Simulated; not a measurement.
# A hole started on one F atom in CaF2 (Fm-3m)

Question: is an added hole in CaF2 (Fm-3m) a free carrier or a small polaron? The trial puts it on one F atom. The model is a cell of 108 host atoms; several levels of theory are compared, with their cost.

Program: an electronic-structure code. Level of theory: plane-wave PAW DFT, PBE0 form with 0.35 exact exchange; relaxation of all atoms of a supercell at fixed charge in a uniform background; PAW set soft_1. Results are calculated unless marked as measured.

In doubt: the hybrid run may have settled on a false gap or state (step 2), so the values of those runs are not to be relied on.

**1. The structure**

The cell holds 108 atoms: 36 Ca and 72 F. Its edges and angles: a = 11.692 Å, b = 11.692 Å, c = 15.590 Å, α = 60.0°, β = 60.0°, γ = 60.0°. It derives from CaF2 (space group Fm-3m). Nearest the centre at fractional (0.417, 0.417, 0.562): F57 at 0.00 Å, Ca67 at 2.59 Å, Ca91 at 2.59 Å, Ca58 at 2.59 Å, Ca55 at 2.59 Å, F53 at 2.76 Å, F20 at 2.76 Å, F44 at 2.76 Å. The cell carries charge +1.

The host's dielectric constants go in as inputs: 2.29 for the electrons alone, 9.61 with the ions, computed on the host (DFPT, PBEsol).

The cell's shortest repeat is 11.7 Å.

The centre named in tables marks the trial (one F atom), and distances without another origin count from it. The distances above are those of the displaced start.

**2. Relaxation with the hole, PBE0 (α = 0.35)**

A share of exact exchange removes much of the self-interaction that would spread the carrier over the cell. The share of exact exchange was chosen, not fitted; 1/ε∞ of the host is 0.44. A carrier doesn't trap itself from the perfect lattice, where equivalent sites compete, so the atoms around the trial site start displaced and the spin starts there. The total moment is locked to that of one carrier.

qp1_M1_trap.hrelax_smeared/input.yaml

```yaml
crystal:
  lattice:
    - [0.0, 8.26773828, 8.26773828]
    - [8.26773828, 0.0, 8.26773828]
    - [11.02365104, 11.02365104, 0.0]
  atoms:
    - { symbol: Ca, position: [0.0, 0.0, 0.0] }
    - { symbol: F, position: [0.25, 0.25, 0.1875] }
[... 2 atom lines left out ...]
    - { symbol: F, position: [0.25, 0.25, 0.4375] }
[... 2 atom lines left out ...]
    - { symbol: F, position: [0.25, 0.25, 0.6875] }
[... 2 atom lines left out ...]
    - { symbol: F, position: [0.25, 0.25, 0.9375] }
[... 5 atom lines left out ...]
    - { symbol: F, position: [0.25, 0.583333, 0.4375] }
[... 2 atom lines left out ...]
    - { symbol: F, position: [0.25, 0.583333, 0.6875] }
    - { symbol: F, position: [0.083333, 0.416667, 0.5625] }
    - { symbol: Ca, position: [0.0, 0.333333, 0.75] }
[... 1 atom line left out ...]
    - { symbol: F, position: [0.083333, 0.416667, 0.8125] }
[... 4 atom lines left out ...]
    - { symbol: F, position: [0.25, 0.916667, 0.4375] }
[... 1 atom line left out ...]
    - { symbol: Ca, position: [0.0, 0.666667, 0.5] }
[... 1 atom line left out ...]
    - { symbol: F, position: [0.083333, 0.75, 0.5625] }
    - { symbol: Ca, position: [0.0, 0.666667, 0.75] }
[... 1 atom line left out ...]
    - { symbol: F, position: [0.083333, 0.75, 0.8125] }
[... 4 atom lines left out ...]
    - { symbol: F, position: [0.583333, 0.25, 0.4375] }
[... 2 atom lines left out ...]
    - { symbol: F, position: [0.583333, 0.25, 0.6875] }
    - { symbol: F, position: [0.416667, 0.083333, 0.5625] }
    - { symbol: Ca, position: [0.333333, 0.0, 0.75] }
[... 1 atom line left out ...]
    - { symbol: F, position: [0.416667, 0.083333, 0.8125] }
[... 1 atom line left out ...]
    - { symbol: F, position: [0.583333, 0.583333, 0.1875] }
[... 2 atom lines left out ...]
    - { symbol: F, position: [0.583333, 0.583333, 0.4375] }
    - { symbol: F, position: [0.416667, 0.416667, 0.3125] }
    - { symbol: Ca, position: [0.326379, 0.326379, 0.494784] }
    - { symbol: F, position: [0.583333, 0.583333, 0.6875] }
    - { symbol: F, position: [0.416667, 0.416667, 0.5625], spin: 1.0 }
    - { symbol: Ca, position: [0.326379, 0.326379, 0.765648] }
[... 1 atom line left out ...]
    - { symbol: F, position: [0.416667, 0.416667, 0.8125] }
[... 3 atom lines left out ...]
    - { symbol: Ca, position: [0.333333, 0.666667, 0.25] }
[... 1 atom line left out ...]
    - { symbol: F, position: [0.416667, 0.75, 0.3125] }
    - { symbol: Ca, position: [0.326379, 0.687531, 0.494784] }
    - { symbol: F, position: [0.583333, 0.916667, 0.6875] }
    - { symbol: F, position: [0.416667, 0.75, 0.5625] }
    - { symbol: Ca, position: [0.333333, 0.666667, 0.75] }
[... 6 atom lines left out ...]
    - { symbol: F, position: [0.916667, 0.25, 0.4375] }
[... 1 atom line left out ...]
    - { symbol: Ca, position: [0.666667, 0.0, 0.5] }
[... 1 atom line left out ...]
    - { symbol: F, position: [0.75, 0.083333, 0.5625] }
    - { symbol: Ca, position: [0.666667, 0.0, 0.75] }
[... 5 atom lines left out ...]
    - { symbol: Ca, position: [0.666667, 0.333333, 0.25] }
[... 1 atom line left out ...]
    - { symbol: F, position: [0.75, 0.416667, 0.3125] }
    - { symbol: Ca, position: [0.687531, 0.326379, 0.494784] }
    - { symbol: F, position: [0.916667, 0.583333, 0.6875] }
    - { symbol: F, position: [0.75, 0.416667, 0.5625] }
    - { symbol: Ca, position: [0.666667, 0.333333, 0.75] }
[... 5 atom lines left out ...]
    - { symbol: Ca, position: [0.666667, 0.666667, 0.25] }
[... 1 atom line left out ...]
    - { symbol: F, position: [0.75, 0.75, 0.3125] }
    - { symbol: Ca, position: [0.666667, 0.666667, 0.5] }
[... 4 atom lines left out ...]
    - { symbol: F, position: [0.75, 0.75, 0.8125] }
  host:
    repeats: [3, 3, 4]
    atoms:
      - { symbol: Ca, position: [0.0, 0.0, 0.0] }
      - { symbol: F, position: [0.75, 0.75, 0.75] }
      - { symbol: F, position: [0.25, 0.25, 0.25] }
total_charge: 1
basis:
  ecutwfc: 420
  xc_grid: 2
hamiltonian:
  xc: { preset: pbe0, exx: 0.35 }
  pseudopotentials: { kind: paw, paw: { folder: soft_1 } }
kpoints:
  mp_grid: { grid: [1, 1, 1] }
magnetization:
  spin_polarized: true
  initial_magnetization: 1
  spin_locking: { lock_magnetization: hard }
scf:
  occupations: { method: fermi_dirac, width: 0.01 }
  max_iter: 80
output:
  forces: true
  charged_corrections:
    epsilon: 2.29
    static_epsilon: 9.61
    defect_position: [0.416667, 0.416667, 0.5625]
relax:
  f_tol: 0.03
  max_steps: 45
  random_displacement: { amplitude: 0.02, seed: 1342 }
checkpoint:
  write: "../qp1_M1_trap.hrelax_smeared.run"
  compress: false
  write_wavefunctions: true
  write_every: 100000
```

On the command line:

```sh
$ dft run input.yaml --threads 32 --pin off --max-ram 84787MiB --backend cuda --events-out ev --progress --plain --runs-dir out --max-vram 78GiB
```

Numbers of over 12 decimals in the logs are rounded to 6 here.

The program printed:

```text
[... repeated set-up lines and file paths are left out, and long positions are rounded to six places ...]
Engine: dft, aarch64-unknown-linux-gnu
Pseudopotentials: kind: paw
Pseudopotential: Ca, paw, valence charge 10, recommended cutoff 420 eV (normal), soft_1/Ca.paw
Pseudopotential: F, paw, valence charge 7, recommended cutoff 420 eV (normal), soft_1/F.paw
Functional definition: unnamed
  parameter a_1 = 0.35
  exchange = (1 - a_1)*pbe_x + a_1*exact_x
  correlation = pbe_c
[...]
Crystal: 108 atoms, lattice volume = 1507.054 Å³
Basis set: ecut = 420 eV, 29567 PW (Γ), exchange–correlation on 160×160×216 points (8 copies of the dense FFT grid, shifted against one another)
Bands: 540, of which v1, the nominal top of the filled ones, is band 432 counted from 1 (431 counted from 0)
Symmetry: 1 space group operations
k-points: 1
Non-local potential: Ca, projectors of the file, l = 0: 3, l = 1: 2, l = 2: 2
Non-local potential: F, projectors of the file, l = 0: 2, l = 1: 2, l = 2: 1
PAW form: soft (Blöchl's): semilocal exchange-correlation on the pseudo side does not see the compensation charge
PAW frozen core: Ca, regenerated for the run's functional, and the local potential with it (the file was generated under x = pbe(κ = 0.804, μ = 0.219515), c = pbe(β = 0.066725))
PAW frozen core: F, regenerated for the run's functional, and the local potential with it (the file was generated under x = pbe(κ = 0.804, μ = 0.219515), c = pbe(β = 0.066725))
PAW one-centre angular grid: Ca, 110 points (default); XC on 64 Gauss nodes
PAW one-centre angular grid: F, 110 points (default); XC on 64 Gauss nodes
Initial density: superposition of atomic densities (chi_scale 0.1, normalization cell, long waves kept (reshape's long-wave potential 0.12 eV rms))
Starting moments: Σ|m| = 1 μB on 1 of 108 sites
Initial wavefunctions: pseudopotential atomic-orbital guess
[...]
Functional: x = pbe(κ = 0.804, μ = 0.219515), c = pbe(β = 0.066725), warm-up for x = 0.65 pbe(κ = 0.804, μ = 0.219515) + 0.35 exact, c = pbe(β = 0.066725)
iter 1 solved again at ethr=4.23e-2 eV; its pass at ethr=1.00e-1 eV (dr2=3.65e2 eV) is discarded
SCF iter   1: F=—  HF=-123945.032855 eV  |Δ(HF+E_count)|=         —  Δρ=7.84e-2 (↑7.79e-2 ↓7.84e-2)  dr2=3.67e2  dr2_m=2.53e-1  M=1.000 μB ∫|m|=1.175 μB  Hψ=6117
preconditioner: auto → none  [insulator: Δε(μ)=0.033 eV  Ē_g=15.618 eV  σ=0.010 eV  W_gap=0.67  n_scr=404 (ndim 8)  ℏωp=26.9 eV  f_vac=0.000  D(μ)=28.78/eV (n_scr^D=158)]
iter 2 solved again at ethr=4.04e-3 eV; its pass at ethr=4.23e-2 eV (dr2=3.48e1 eV) is discarded
SCF iter   2: F=—  HF=-123843.884413 eV  |Δ(HF+E_count)|=    1.01e2  Δρ=2.76e-2 (↑2.09e-2 ↓2.76e-2)  dr2=3.40e1  dr2_m=1.15e0  M=1.000 μB ∫|m|=1.168 μB  Hψ=6022
spin=Collinear: Kerker preconditioning applied to the charge; magnetization (m = ρ↑ − ρ↓) channel mixes plain (no charge-response kernel on spin).
[...]
SCF 1 converged in 47 iterations: F = -123835.905126 eV  dr2 = 5.17e-10
  greatest PAW one-centre occupation: 0.995 electrons in one spin orbital (limit 2), on the Ca atom at site 90 (counted from 0), in its partial waves of l = 0
the semilocal start has a gap of 0.011 eV: under exact exchange another state, often on complex orbitals, can lie lower than the one that it leads to. A single point with scf.lower_state_search: full and scf.eigensolver.gamma_real: false can look for it
[...]
Starting moments: Σ|m| = 1 μB on 1 of 108 sites; this step starts from the density that it was given
[...]
Exchange kernel: α = 0.3500, full range, Wigner–Seitz truncation, v(0) = 4527.7151 eV·Å³, q-mesh 1×1×1, nearest image of the exchange supercell L = 11.69 Å, pair-density grid 48×48×64, without the augmentation charges, whose exchange is taken in its separable [...]
Frozen-core exchange: fock
[...]
SCF 2 converged in 13 iterations: F = -123885.206174 eV  dr2 = 4.77e-9
[...]
SCF 7 converged in 22 iterations: F = -123886.915603 eV  dr2 = 9.15e-10
[...]
hybrid outer 2: dexx = +9.232e-2 eV, tail = 1.12e-2 eV, Δε = 8.54e-1 eV (about 1.14e-1 eV left of the loop's levels), ΔF = 4.16e-1 eV/Å (tail 3.96e-1)
[...]
hybrid outer 1: dexx = +9.270e0 eV, tail = 9.10e-2 eV
[...]
hybrid outer 1: dexx = +1.731e1 eV, tail = 6.42e0 eV
[...]
SCF 20 converged in 8 iterations: F = -123887.833228 eV  dr2 = 4.09e-7
[...]
hybrid outer 2: dexx = +1.902e-2 eV, tail = 3.00e-5 eV, Δε = 4.31e-1 eV (about 5.25e-3 eV left of the loop's levels), ΔF = 3.81e0 eV/Å (tail 1.89e-1)
[...]
hybrid outer 2: dexx = +8.376e-3 eV, tail = 8.22e-5 eV, Δε = 5.37e-2 eV (about 7.43e-4 eV left of the loop's levels), ΔF = 5.13e-1 eV/Å (tail 1.16e-1)
[...]
hybrid outer 2: dexx = +2.354e-3 eV, tail = 9.84e-6 eV, Δε = 3.77e-2 eV (about 6.16e-4 eV left of the loop's levels), ΔF = 3.19e0 eV/Å (tail 2.18e-1)
[...]
hybrid outer 2: dexx = +2.392e-2 eV, tail = 4.09e-5 eV, Δε = 1.95e-1 eV (about 5.98e-3 eV left of the loop's levels), ΔF = 4.71e0 eV/Å (tail 6.05e-1)
[...]
hybrid outer 1: dexx = +1.707e0 eV, tail = 1.13e-2 eV
[...]
hybrid outer 1: dexx = +7.224e-1 eV, tail = 8.40e-3 eV
[...]
hybrid outer 1: dexx = +2.212e-1 eV, tail = 2.80e-3 eV
[...]
SCF 44 converged in 2 iterations: F = -123888.156747 eV  dr2 = 4.26e-9
[...]
hybrid outer 1: dexx = +1.375e-10 eV, tail = 9.65e-9 eV
[...]
SCF iter   1: F=—  HF=-123888.156747 eV  |Δ(HF+E_count)|=         —  Δρ=3.91e-7 (↑3.76e-7 ↓3.91e-7)  dr2=4.01e-9  dr2_m=5.30e-11  M=1.000 μB ∫|m|=1.148 μB  Hψ=4996  reapply=4
SCF iter   2: F=-123888.156747 eV  HF=-123888.156747 eV  |Δ(HF+E_count)|=   1.38e-9  Δρ=2.34e-7 (↑2.20e-7 ↓2.34e-7)  dr2=1.28e-9  dr2_m=3.10e-11  M=1.000 μB ∫|m|=1.148 μB sched 1.00e-12)  Hψ=1951
SCF 45 converged in 2 iterations: F = -123888.156747 eV  dr2 = 1.28e-9
[...]
hybrid outer 2: dexx = +8.404e-11 eV, tail = 2.99e-9 eV, Δε = 8.32e-6 eV (about 2.01e-5 eV left of the loop's levels), ΔF = 1.66e-5 eV/Å (tail 2.03e-3)
[...]
relax step  13: F+E_penalty+E_count = -123888.15674672 eV  Δ(F+E_penalty+E_count) = -3.070e-9 eV  max|allowed force component| = 1.370e-2 eV/Å  Δτ_max = 0.0000 Å  (4 SCF iters, accepted)
hybrid SCF converged: 2 outer / 4 inner (+0 warm-up), last move |dexx| = 8.40e-11 eV, tail = 2.99e-9 eV
Magnetization: 1.0000 μB (432.0000 up, 431.0000 down)
Absolute magnetization: 1.1512 μB (∫|ρ↑−ρ↓|, with the PAW one-centre terms)
Spin contamination: 0.0080 ħ² per cell (⟨S²⟩ above its minimum at these occupations)
Per-site moments (μB) at R_I (Å): [(-1.7331893673324082e-7, 0.978186), (-9.765453811165831e-7, 0.976495), (4.194273431640316e-6, 0.975161), [... 6 left out ...]
Free energy (F): -123888.156747 eV
Harris-Foulkes:  -123888.156747 eV  (|F-HF|=9.31e-10)
Internal energy: -123888.156747 eV  (E = F + TS)
E sigma→0 (E₀):  -123888.156747 eV
Fermi energy:    2.649856 (↑ 5.724366, ↓ 2.646404) eV
--- Per-component energies (eV) ---
  E_band       = -10140.829915
  E_kinetic    = 23587.704001
  E_local      = -65816.255653  (includes V_loc(G=0)·N_el)
  E_nonlocal   = 9364.977367
  E_hartree    = 23416.103014
  E_xc         = -6930.621638
  E_vxc        = -8757.732063  (∫ρ·V_xc dr)
  E_exx        = -4657.223448  (= α·E_x^exact, valence–valence)
  E_paw        = -44626.290382  (= ΣΔE_a)
  E_vpaw       = -6037.332710  (= ΣTr[D̂ρ^β])
  E_aug_tail   = 0.049962  (compensation charges beyond the density's cutoff)
  E_ewald      = -58216.463820
  E_core_change = -10.136151  (= ΣΔE_core)
  E_smearing   = -0.000000  (= −TS)
  E_closure    = 0.000000  (closes the sum)
  E_deformation_potential = 14.671939  (in the stress; not in F)
  Σ components = -123888.156747   (vs F -123888.156747, Δ=0.00e0)
--- Forces (eV/Å), atoms counted from 1 ---
  atom   1  Ca    -0.00042656    -0.00023940     0.00053732
  atom   2  F      0.00179131     0.00179494    -0.00347746
  [... 4 atoms left out ...]
  [... 102 more lines of this table ...]
  max |Σ_I F_I| component: 6.73e-6 eV/Å
--- Charged-cell corrections in eV (Makov–Payne, q = +1.000 e, ε = 9.610) ---
  F (periodic)     = -123888.156747  (uncorrected; the corrections below are reported, never added to it)
  E_corr1          = +0.185735  (monopole, q²α_M/2εL)
  F Makov-Payne    = -123887.971011  (F + E_corr1; no measured alignment; for a localised charge, not one spread in a band: unchecked)
  no potential alignment in this run, which stands beside a crystal: run the host's input off dft write-host-input, and read the two finished runs by dft place-levels (neither reads a slab, a wire or a sheet, whose cell leaves a vacuum)
--- Band table (eV) ---
  k-point 0 ↑: bands = ["-38.8285", "-38.8274", "-38.7891", "-38.7879", "-38.7791", "-38.7761", "-38.7361", "-38.7339", "-38.7308", [... rest cut ...]
  k-point 0 ↓: bands = ["-38.8284", "-38.8273", "-38.7896", "-38.7878", "-38.7819", "-38.7801", "-38.7361", "-38.7340", "-38.7308", [... rest cut ...]
  guard bands above this table: 50 of the run's 540 bands. The solve was not asked for them (output.publish_guard_bands: true or output.eigenvalues: true publishes all)
--- Relaxed structure (13 steps of the walk, 12 accepted, 0 SCFs on fresh bases) ---
  F+E_penalty+E_count = -123888.15674672 eV   max|allowed force component| = 1.370e-2 eV/Å
  atoms:
    - { symbol: Ca, position: [7.727937193262851e-6, 0.000109, -9.1111974265883e-5] }
    - { symbol: F, position: [0.250335, 0.250435, 0.187249] }
    [... 4 atoms left out ...]
  [... 102 more lines of this table ...]
```

Run time: 3.3 min. Hardware: 1 × NVIDIA GB200 with 32 threads of Arm Neoverse V2, shared host; peak memory 2.5 GiB.

Step by step:

```
step  energy less that of the first step (eV)  largest force component (eV/Å)
   1                                   0.0000                          0.8287
   2                                  -0.5335                          0.6272
   3                                  -0.7671                          0.4778
   4                                  -1.0119                          0.4807
   5                                  -0.9165                          2.7189
   6                                  -1.1603                          0.4073
   7                                  -1.2199                          0.2060
   8                                  -1.2296                          0.2227
   9                                  -1.2300                          0.1459
  10                                  -1.2350                          0.1180
  11                                  -1.2359                          0.0605
  12                                  -1.2411                          0.0137
  13                                  -1.2411                          0.0137
```

Relaxation step 5 was tried and not accepted.

The atoms that moved most (Å, from the sites as typed, ahead of the random displacement):

```
 atom      dx      dy      dz  length
  F53   0.001   0.000  -0.426   0.426
  F57   0.001   0.001   0.421   0.421
 F102  -0.001  -0.001  -0.267   0.267
   F8   0.001   0.001   0.265   0.265
 Ca67   0.047  -0.047  -0.115   0.133
 Ca91  -0.047   0.047  -0.115   0.133
Ca100  -0.083  -0.083   0.048   0.127
Ca103   0.073   0.073   0.029   0.108
```

The moves above count from the input, in which the atoms at the trial site were already displaced.

Neighbours of the ideal centre at the end:

```
atom  distance (Å)
 F57         0.422
 F53         2.331
Ca55         2.490
  F8         2.490
Ca58         2.509
Ca91         2.577
Ca67         2.578
 F41         2.709
 F17         2.710
 F44         2.711
 F20         2.711
```

Among the atoms that came to bonding distance: F53–F57 1.91 Å (from 2.76).

Largest moments: 0.48 μB on F53, 0.48 μB on F57 and 0.01 μB on F8. The sizes of the moments in the atoms' spheres add to about 1.0 μB, shared by 2.1 atoms in effect, 99 % of it within 3.2 Å of the largest: the carrier is localised at or next to the trial site.

**3. The states that it is compared with**

Its energy has a meaning only beside the cell without the carrier and the carrier left in the undistorted cell, under the same functional.

Times on 1 × NVIDIA GB200 with 32 threads of Arm Neoverse V2, shared host:

```
charge        start                          kind  largest moment on one atom (μB)  time
     0  ideal sites                    relaxation                                -  10 s
    +1  ideal sites  single point, state in doubt                             0.01  21 s
```

Distances from F53, which holds the largest moment, without and with the hole:

```
 atom  without (Å)  with (Å)  change (Å)
  F57         2.76      1.91       -0.85
 Ca67         2.39      2.38       -0.01
 Ca91         2.39      2.38       -0.01
Ca100         2.39      2.77        0.38
Ca103         2.39      2.75        0.36
```

The hole binds F53 and F57 into a pair, 2.76 Å apart without it and 1.91 Å with it.

(Continued in part 2 of 2.)

[Logs are printed without paths, hosts, clocks, repeated set-up lines and the standing remarks that a program may print on its own settings, such as how far it seeks lower states.]

[Hosts, paths, dates, database ids (printed as entryN), source tags and the programs' standing remarks are cut or masked in the printed files.]

[For some hosts the program warned that the k-mesh of the response run may be too coarse for force constants and the static dielectric constant; such warnings are not shown here.]
